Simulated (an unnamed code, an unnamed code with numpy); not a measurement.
# Strain and the band edges of Al2O3, part 2 of 2

Aim: how do the band edges of Al2O3 move and split under small strains? The cell was relaxed beforehand at this level; its volume lies 1.6 % under that of the starting entry.

unnamed code; DFT PBEsol, scalar-relativistic, plane waves, PAW; PAW set soft_1.

So far. Step 5 (Strained cell: uniform, -0.5 %): The pressure is 0.93 GPa.

## 8. Strained cell: along y, +0.5 %

A stretch along y gives the potentials and stresses for that axis.

The cell differs from the one that the last finished run ended in (a 4.643 → 4.666 Å, b 9.664 → 9.713 Å).

input.yaml

```yaml
crystal:
  lattice:
    - [4.6659937952, 0.0, 0.0]
    - [0.0, 9.7126841814, 0.0]
    - [0.0, 0.0, 3.0030125363]
  atoms:
    - { symbol: Al, position: [0.4255566704, 0.3300809558, 0.5] }
    - { symbol: Al, position: [0.5744433296, 0.6699190442, 0.5] }
    - { symbol: Al, position: [-0.0744433296, 0.1699190442, 0.0] }
    - { symbol: Al, position: [1.0744433296, 0.8300809558, 0.0] }
    - { symbol: O, position: [0.7465715667, 0.2255973338, 0.5] }
    - { symbol: O, position: [0.0, 0.0, 0.0] }
    - { symbol: O, position: [0.7534284333, 0.7255973338, 0.0] }
    - { symbol: O, position: [0.2465715667, 0.2744026662, 0.0] }
    - { symbol: O, position: [0.2534284333, 0.7744026662, 0.5] }
    - { symbol: O, position: [0.5, 0.5, 0.5] }
kpoints:
  mp_grid: { grid: [4, 2, 6] }
hamiltonian:
  xc: pbesol
  pseudopotentials: { kind: paw, paw: { folder: soft_1 }, xc_functional: pbe }
scf:
  occupations: { method: gaussian, width: 0.01 }
  n_extra_bands: 10
output:
  forces: true
  stress: true
  eigenvalues: true
  eigenstates: { kpoints: [[0.0, 0.0, 0.0], [0.0, 0.0, 0.0]] }
  write_potential: true
  volumetric_format: npy
basis:
  ecutwfc: 600.0
relax:
  adjacent_minimum: "off"
  f_tol: 0.002
  max_steps: 30
```

Run with:

```
$ dft run input.yaml --threads 4 --pin off --max-ram 10240MiB --backend cpu --events-out ev --progress --plain --runs-dir out
```

Numbers of over 12 decimals in the logs are rounded to 6 here.

The log of the run:

```text
[...]
Crystal: 10 atoms, lattice volume = 136.094 Å³
Basis set: ecut = 600 eV, 4535 PW (Γ), exchange–correlation on 80×160×48 points (8 copies of the dense FFT grid, shifted against one another)
Bands: 34, of which v1, the nominal top of the filled ones, is band 24 counted from 1 (23 counted from 0)
Symmetry: 8 space group operations
[...]
- { symbol: Al, position: [0.568743, 0.669885, 0.5] }
    - { symbol: Al, position: [-0.068743, 0.169885, 0.0] }
    - { symbol: Al, position: [1.068743, 0.830115, 0.0] }
    - { symbol: O, position: [0.753732, 0.226851, 0.5] }
    - { symbol: O, position: [0, 0, 0.0] }
    - { symbol: O, position: [0.746268, 0.726851, 0.0] }
    - { symbol: O, position: [0.253732, 0.273149, 0.0] }
    - { symbol: O, position: [0.246268, 0.773149, 0.5] }
    - { symbol: O, position: [0.5, 0.5, 0.5] }
[key lines of the parts left out:]
SCF converged after 5 iterations
Free energy (F): -5477.236768 eV
Fermi energy:    4.651334 eV
P = ⅓ Tr σ = -0.4493 GPa (-4.493 kbar)
```

The job ended after 20 s (4 threads of Arm Neoverse V1, shared host; peak memory 0.6 GiB; 74 s of CPU time).

From the run's Fermi level; bands 1 to 24 are filled. Levels at the listed points:

```tsv
k1	k2	k3	band 22 (eV)	band 23 (eV)	band 24 (eV)	band 25 (eV)	band 26 (eV)	band 27 (eV)
0	0	0	-2.246	-1.754	-1.696	1.696	3.365	4.613
0	0	0	-2.246	-1.754	-1.696	1.696	3.365	4.613
```

The relaxation ends 0.2 meV an atom lower, with a largest force component of 4.5e-4 eV/Å.

## 9. Strained cell: along y, -0.5 %

The same strain reversed: the difference of the two runs gives the linear term.

The cell differs from the one that the last finished run ended in (b 9.713 → 9.616 Å).

Changes to input.yaml since step 8:

```diff
@@ -3,3 +3,3 @@
     - [4.6659937952, 0.0, 0.0]
-    - [0.0, 9.7126841814, 0.0]
+    - [0.0, 9.6160405577, 0.0]
     - [0.0, 0.0, 3.0030125363]
```

The log of the run:

```text
[...]
Crystal: 10 atoms, lattice volume = 134.740 Å³
Basis set: ecut = 600 eV, 4463 PW (Γ), exchange–correlation on 80×160×48 points (8 copies of the dense FFT grid, shifted against one another)
Bands: 34, of which v1, the nominal top of the filled ones, is band 24 counted from 1 (23 counted from 0)
Symmetry: 8 space group operations
[...]
- { symbol: Al, position: [-0.080865, 0.169870, 0.0] }
    - { symbol: Al, position: [1.080865, 0.830130, 0.0] }
    - { symbol: O, position: [0.738480, 0.224131, 0.500000] }
    - { symbol: O, position: [0, 0, 0.0] }
    - { symbol: O, position: [0.761520, 0.724131, 0.0] }
    - { symbol: O, position: [0.238480, 0.275869, 0.0] }
    - { symbol: O, position: [0.261520, 0.775869, 0.500000] }
    - { symbol: O, position: [0.500000, 0.5, 0.500000] }
[key lines of the parts left out:]
SCF converged after 5 iterations
Free energy (F): -5477.236949 eV
Fermi energy:    4.746237 eV
P = ⅓ Tr σ = 0.3542 GPa (3.542 kbar)
```

Run time: 20 s. Hardware: 4 threads; peak memory 0.59 GiB; 73 s of CPU time.

From the run's Fermi level; bands 1 to 24 are filled. Levels at the listed points:

```tsv
k1	k2	k3	band 22 (eV)	band 23 (eV)	band 24 (eV)	band 25 (eV)	band 26 (eV)	band 27 (eV)
0	0	0	-2.243	-1.765	-1.703	1.703	3.375	4.575
0	0	0	-2.243	-1.765	-1.703	1.703	3.375	4.575
```

The relaxation ends 0.3 meV an atom lower, with a largest force component of 0.0018 eV/Å.

## 10. Strained cell: along z, +0.5 %

A stretch along z gives the potentials and stresses for that axis.

The cell differs from the one that the last finished run ended in (b 9.616 → 9.664 Å, c 3.003 → 3.018 Å).

Changes to input.yaml since step 9:

```diff
@@ -3,4 +3,4 @@
     - [4.6659937952, 0.0, 0.0]
-    - [0.0, 9.6160405577, 0.0]
-    - [0.0, 0.0, 3.0030125363]
+    - [0.0, 9.6643623695, 0.0]
+    - [0.0, 0.0, 3.018027599]
   atoms:
```

The log of the run:

```text
[...]
Crystal: 10 atoms, lattice volume = 136.094 Å³
Basis set: ecut = 600 eV, 4509 PW (Γ), exchange–correlation on 80×160×50 points (8 copies of the dense FFT grid, shifted against one another)
Bands: 34, of which v1, the nominal top of the filled ones, is band 24 counted from 1 (23 counted from 0)
Symmetry: 8 space group operations
[...]
- { symbol: Al, position: [-0.070744, 0.170316, 0.0] }
    - { symbol: Al, position: [1.070744, 0.829684, 0.0] }
    - { symbol: O, position: [0.752250, 0.226488, 0.500000] }
    - { symbol: O, position: [0, 0, 0.0] }
    - { symbol: O, position: [0.747750, 0.726488, 0.0] }
    - { symbol: O, position: [0.252250, 0.273512, 0.0] }
    - { symbol: O, position: [0.247750, 0.773512, 0.500000] }
    - { symbol: O, position: [0.500000, 0.500000, 0.500000] }
[key lines of the parts left out:]
SCF converged after 6 iterations
Free energy (F): -5477.236543 eV
Fermi energy:    4.637730 eV
P = ⅓ Tr σ = -0.4629 GPa (-4.629 kbar)
```

The job ended after 18 s (4 threads; peak memory 0.6 GiB; 66 s of CPU time).

From the run's Fermi level; bands 1 to 24 are filled. Levels at the listed points:

```tsv
k1	k2	k3	band 22 (eV)	band 23 (eV)	band 24 (eV)	band 25 (eV)	band 26 (eV)	band 27 (eV)
0	0	0	-2.215	-1.76	-1.698	1.698	3.339	4.585
0	0	0	-2.215	-1.76	-1.698	1.698	3.339	4.585
```

## 11. Strained cell: along z, -0.5 %

The same strain reversed: the difference of the two runs gives the linear term.

The cell differs from the one that the last finished run ended in (c 3.018 → 2.988 Å).

Changes to input.yaml since step 10:

```diff
@@ -4,3 +4,3 @@
     - [0.0, 9.6643623695, 0.0]
-    - [0.0, 0.0, 3.018027599]
+    - [0.0, 0.0, 2.9879974736]
   atoms:
```

The log of the run:

```text
[...]
Crystal: 10 atoms, lattice volume = 134.740 Å³
Basis set: ecut = 600 eV, 4463 PW (Γ), exchange–correlation on 80×160×48 points (8 copies of the dense FFT grid, shifted against one another)
Bands: 34, of which v1, the nominal top of the filled ones, is band 24 counted from 1 (23 counted from 0)
Symmetry: 8 space group operations
[...]
- { symbol: Al, position: [-0.078039, 0.169518, 0.0] }
    - { symbol: Al, position: [1.078039, 0.830482, 0.0] }
    - { symbol: O, position: [0.740990, 0.224713, 0.500000] }
    - { symbol: O, position: [0, 0, 0.0] }
    - { symbol: O, position: [0.759010, 0.724713, 0.0] }
    - { symbol: O, position: [0.240990, 0.275287, 0.0] }
    - { symbol: O, position: [0.259010, 0.775287, 0.500000] }
    - { symbol: O, position: [0.500000, 0.500000, 0.500000] }
[key lines of the parts left out:]
SCF converged after 6 iterations
Free energy (F): -5477.236504 eV
Fermi energy:    4.760977 eV
P = ⅓ Tr σ = 0.4569 GPa (4.569 kbar)
```

Run time: 17 s. Hardware: 4 threads; peak memory 0.59 GiB.

From the run's Fermi level; bands 1 to 24 are filled. Levels at the listed points:

```tsv
k1	k2	k3	band 22 (eV)	band 23 (eV)	band 24 (eV)	band 25 (eV)	band 26 (eV)	band 27 (eV)
0	0	0	-2.277	-1.761	-1.702	1.702	3.401	4.626
0	0	0	-2.277	-1.761	-1.702	1.702	3.401	4.626
```

## 12. Deformation potentials

Levels of different cells share no zero. Differences between bands need none; single edges are taken against the potential at the nuclei.

This step: DFT PBEsol, scalar-relativistic, plane waves, PAW; PAW set soft_1 (unnamed code with numpy post-processing).

Numbers from this step:

- modulus for uniform scaling (Voigt): 74.9 GPa
- conduction volume potential: -1.41 eV, from the electrostatic potential at the nuclei
- valence volume potential: 0.2 eV, from the electrostatic potential at the nuclei
- longitudinal constants: 68.3, 193.1, 227.1 GPa, along x, y and z of the run's Cartesian frame, ions relaxed
- volume deformation potential of the gap: -1.61 eV, dE_gap/dlnV

Central differences at +-0.005; hydro per unit volume strain; mean over a degenerate set; potential at the nuclei: smooth potential under a Gaussian of 0.2 Å, mean over atoms; neither reference gives absolute potentials; axial rows are left out, since a level close to the edge can cross it under strain. Deformation, by row:

```tsv
strain	band	point	kx (Å⁻¹)	ky (Å⁻¹)	kz (Å⁻¹)	dE/d(strain), from the electrostatic potential at the nuclei (eV)	the same from the deepest semicore band (eV)	lowest branch less the mean (eV)	highest branch less the mean (eV)
hydro	conduction	Γ	0	0	0	-1.41	-	-	-
hydro	valence	Γ	0	0	0	0.2	-	-	-
```

One per cent more volume, by uniform scaling, moves the gap of 3.40 eV by -16 meV.

## 13. Results

```
modulus for uniform scaling (Voigt)     : 74.9 GPa
conduction volume potential             : -1.41 eV, from the electrostatic potential at the nuclei
valence volume potential                : 0.2 eV, from the electrostatic potential at the nuclei
longitudinal constants                  : 68.3, 193.1, 227.1 GPa, along x, y and z of the run's Cartesian frame, ions relaxed
volume deformation potential of the gap : -1.61 eV, dE_gap/dlnV
```

What this shows: The gap changes by -1.61 eV per unit of uniform volume strain; no pressure coefficient is given, since the simple scheme used here fails for monoclinic and triclinic cells, for very soft cells and where levels near the edge can cross. Uniform shrinking of the cell opens the gap. Differences between bands need no reference. Shifts of a single edge depend on the reference, and the one used here is not absolute. The PAW files were made for PBE, whichever functional acts on the valence electrons.

[Launcher and loader lines and one remark on files are left out of these logs.]

[Logs are printed without paths, hosts, clocks, repeated set-up lines and the standing remarks that a program may print on its own settings, such as how far it seeks lower states.]

[Hosts, paths, dates, database ids (printed as entryN), source tags and the programs' standing remarks are cut or masked in the printed files.]
